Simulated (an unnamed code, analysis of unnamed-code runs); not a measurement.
# BP (F-43m): P_B, q = +2, part 2 of 2

Wanted: the geometry of P_B at charge +2 in BP (F-43m), and the states that it brings. We take a cell of 64 host atoms with 1 B taken out and 1 P put in.

unnamed code; plane-wave PAW DFT, LDA; relaxation and single points of a defect supercell at fixed charge in a uniform background.

So far: The structure; Relaxation, LDA.

## Step 3: Single point

Level of this step: plane-wave PAW DFT, LDA; single point of a charged defect supercell on the structure relaxed with LDA (unnamed code).

Defect states can disperse in a cell of this size, so the energy is taken again at a 2×2×2 shifted mesh, on the relaxed structure. This run also reports how far each state near the gap is spread.

The sampling is now a 2×2×2 shifted mesh.

Contents of qp2.point/input.yaml:

```yaml
crystal:
  checkpoint: "../qp2.relax_smeared.run"
  host: checkpoint
total_charge: 2
basis:
  ecutwfc: 420
  xc_grid: 2
hamiltonian:
  xc: lda
kpoints:
  mp_grid: { grid: [2, 2, 2], shift: [0.5, 0.5, 0.5] }
scf:
  occupations: { method: fermi_dirac, width: 0.01 }
  max_iter: 80
output:
  forces: true
  eigenvalues: true
  charged_corrections:
    epsilon: 9.3
    static_epsilon: 9.45
    defect_position: [0.5, 0.5, 0.5]
  eigenstates: { localisation: true }
  populations: true
checkpoint:
  write: "../qp2.point.run"
  compress: false
  write_wavefunctions: false
  write_every: 100000
```

The run is started by

```
$ dft run input.yaml --threads 4 --pin off --max-ram 7536MiB --backend cpu --events-out ev --progress --plain --runs-dir out
```

Numbers of over 12 decimals in the logs are rounded to 6 here.

The program printed:

```text
[...]
Warning: at least one further symmetry operation maps every atom of the structure, as the run holds it, onto an atom to within 4.54e-5 (fractional), and is not used: no operation is sought that the atoms, as the run holds them, miss by more than 2.00e-5, [...]
crystal.checkpoint: the structure is that of <dir>, a `relax` run, at its step 6: its result, under lda at a charge of 2 e; 64 atoms read, 0 with a starting moment; no density is read with it (checkpoint.read); crystal.structure_sha256 for this input is
[...]
Crystal: 64 atoms, lattice volume = 724.303 Å³
Basis set: ecut = 420 eV, 14147 PW (Γ), exchange–correlation on 128×128×128 points (8 copies of the dense FFT grid, shifted against one another)
Bands: 192, of which v1, the nominal top of the filled ones, is band 128 counted from 1 (127 counted from 0)
Symmetry: 1 space group operations
[...]
k-points: 4 of 8 (time reversal used)
[...]
SCF iter   1: F=—  HF=-28646.700974 eV  |F-HF|=—  |Δ(HF+E_count)|=         —  Δρ=4.96e-3  dr2=3.49e-1  ethr=1.77e-3  ⟨swp⟩=8.0  Hψ=3898  notcnv=0  defer=116
[...]
SCF iter   7: F=-28646.623066 eV  HF=-28646.623066 eV  |F-HF|=6.17e-9  |Δ(HF+E_count)|=   7.95e-8  Δρ=1.27e-6  dr2=1.33e-8  ethr=3.91e-11  ⟨swp⟩=16.8  Hψ=5562  notcnv=0
SCF 1 converged in 7 iterations: F = -28646.623066 eV  dr2 = 1.33e-8
[...]
SCF converged after 7 iterations
Free energy (F): -28646.623066 eV
[...]
Internal energy: -28646.623066 eV  (E = F + TS)
E sigma→0 (E₀):  -28646.623066 eV
Fermi energy:    9.965306 eV
[...]
--- Forces (eV/Å), atoms counted from 1 ---
  atom   1  B      0.00032600     0.00048964     0.00004250
  atom   2  B     -0.00902615    -0.01292741     0.01396052
  [... 5 atoms left out ...]
  atom   8  P      0.00821626     0.01028001    -0.00694491
  [... 18 atoms left out ...]
  atom  27  B     -0.02770060     0.02782276     0.05964189
  [... 3 atoms left out ...]
  atom  31  P      0.00989308    -0.00858064     0.01010699
  [... 10 atoms left out ...]
  atom  42  B     -0.06172838     0.02844388     0.02842429
  [... 3 atoms left out ...]
  atom  46  P     -0.01228108    -0.00894465    -0.01061461
  [... 6 atoms left out ...]
  atom  53  P     -0.01176109     0.01168731     0.00993483
  [... 3 atoms left out ...]
  atom  57  P      0.00728240    -0.00364765    -0.00294390
  atom  58  B      0.05712192     0.02771829    -0.02780002
  atom  59  B      0.02801047     0.02806170    -0.05955194
  atom  60  B      0.02841861     0.05771156    -0.02820093
  [... 4 atoms left out ...]
  max |Σ_I F_I| component: 7.84e-7 eV/Å
--- Charged-cell corrections in eV (Makov–Payne, q = +2.000 e, ε = 9.300 of the electrons, 9.450 with the ions) ---
[...]
E_corr1          = +0.978356  (monopole, q²α_M/2εL)
  F Makov-Payne    = n/a  (the rows are of the electrons' constant alone; dft place-levels tells what screens the charge)
[...]
--- Band table (eV) ---
[...]
[... further k-points left out ...]
--- Löwdin populations: 64 sites ---
  site symbol       q [e]
     0      B      3.6905
     1      B      3.6909
  [... 5 atoms left out ...]
     7      P      4.2484
  [... 18 atoms left out ...]
    26      B      3.7030
  [... 3 atoms left out ...]
    30      P      4.2483
  [... 10 atoms left out ...]
    41      B      3.7030
  [... 3 atoms left out ...]
    45      P      4.2482
  [... 6 atoms left out ...]
    52      P      4.2483
  [... 3 atoms left out ...]
    56      P      4.6237
    57      B      3.7029
    58      B      3.7030
    59      B      3.7029
  [... 4 atoms left out ...]
  spilling = 0.008215 (of n_electrons = 256.000000)
```

Elapsed: 40 s, on 4 threads of Arm Neoverse V1, shared host; peak memory 2.6 GiB.

The column dr2 measures how far the density is from self-consistency, as an energy; F and HF (Harris–Foulkes) agree once it is small.

Under LDA at a 2×2×2 shifted mesh the largest force component on this structure is 0.06 eV/Å.

From eigenstates.tsv, first k-point; energies on the run's zero. The participation number counts the atoms that a state is spread over, of 64; bands count from 0.

```
spin  band  energy (eV)  occupation  participation  largest share on  share
both   122        8.116        2.00           50.5               B11   0.03
both   123        8.465        2.00           51.9                B1   0.04
both   124        8.465        2.00           51.9                B1   0.04
both   125        8.498        2.00           54.0                B9   0.03
both   126        9.177        2.00           62.5               B25   0.02
both   127        9.177        2.00           62.5               B49   0.02
both   128       10.747        0.00           32.0               P57   0.09
both   129       11.079        0.00           40.2               P57   0.09
both   130       11.080        0.00           40.3               P57   0.09
both   131       11.485        0.00           37.6                P8   0.09
both   132       11.553        0.00           47.7               P57   0.06
```

Under LDA at the first k-point of a 2×2×2 shifted mesh, the highest filled state is spread over 63 of 64 atoms, and the lowest empty one, 1.57 eV above it, is spread over 32 of 64 atoms.

Valence electrons by atom (Löwdin), nearest atoms first, with the excess over far atoms of the same element, which can also hold differences between inequivalent host sites (the log counts sites from 0):

```
atom  distance from the centre (Å)  electrons  excess
 P57                          0.00      4.624   0.422
 P31                          2.14      4.248   0.047
 P46                          2.14      4.248   0.046
 P53                          2.15      4.248   0.047
  P8                          2.15      4.248   0.047
 B58                          3.21      3.703   0.012
 B59                          3.21      3.703   0.012
 B27                          3.21      3.703   0.012
```

From the caveats of place-levels on the LDA run of this state at a 2×2×2 shifted mesh, each cut to its opening words:

- charge +2: it parts from the run at its places by a charge that spreads by about 2.5 Å along one vector (1.6 Å or more is wide), by its potential at epsilon 9.3, taken [...]

## Step 4: Results

```yaml
charge: +2
total_moment: none, the run has no spin polarisation
energy_gained_in_the_first_finished_relaxation_of_this_state_as_set_up: 4.46 eV, from the randomly displaced start
largest_displacement_from_the_ideal_sites: 0.20 Å
neighbours_of_p57: P 2.15, P 2.15, P 2.15, P 2.15, B 3.21, B 3.21, B 3.21, B 3.21, B 3.21, B 3.21, B 3.21, B 3.21, B 3.21, B 3.21 Å
move_of_p57_off_its_site: 0.00 Å
highest_filled_state_at_the_first_k_point: spread over 63 of 64 atoms
lowest_empty_state_at_the_first_k_point: 1.57 eV above it, spread over 32 of 64 atoms
```

In words: At charge +2 the cell relaxes by 4.46 eV from its start (a figure that depends in part on that start) in its first finished relaxation; after the last one (LDA) atoms stand up to 0.20 Å from the ideal sites; at the first k-point the highest filled state is spread over 63 of 64 atoms and the lowest empty one lies 1.57 eV above it. place-levels (LDA) holds charge +2 at 0 μB (lowest) and 2 μB (1.44 eV over the lowest), and puts (+2/+1) at 0.48 eV above the valence top, with a gap of 1.14 eV. The energy fell by 4.462 eV from the randomly displaced start; against the sites as typed, P31 ends farthest off, by 0.20 Å, once the mean shift is taken out. Against a neutral run at the same places, place-levels reads the difference in charge as wide (2.54 Å where it is widest against the cell, wide from 1.56 Å); the carrier so read can be that of either run. What this leaves open: the images are only 9.0 Å apart; LDA makes the gap too small and tends to spread out bound carriers.

[Logs are printed without paths, hosts, clocks, repeated set-up lines and the standing remarks that a program may print on its own settings, such as how far it seeks lower states.]

[Hosts, paths, dates, database ids (printed as entryN), source tags and the programs' standing remarks are cut or masked in the printed files.]

[A defect's name tells the site on which it was built; relaxed atoms can leave that site.]

[For some hosts the program warned that the k-mesh of the response run may be too coarse for force constants and the static dielectric constant; such warnings are not shown here.]
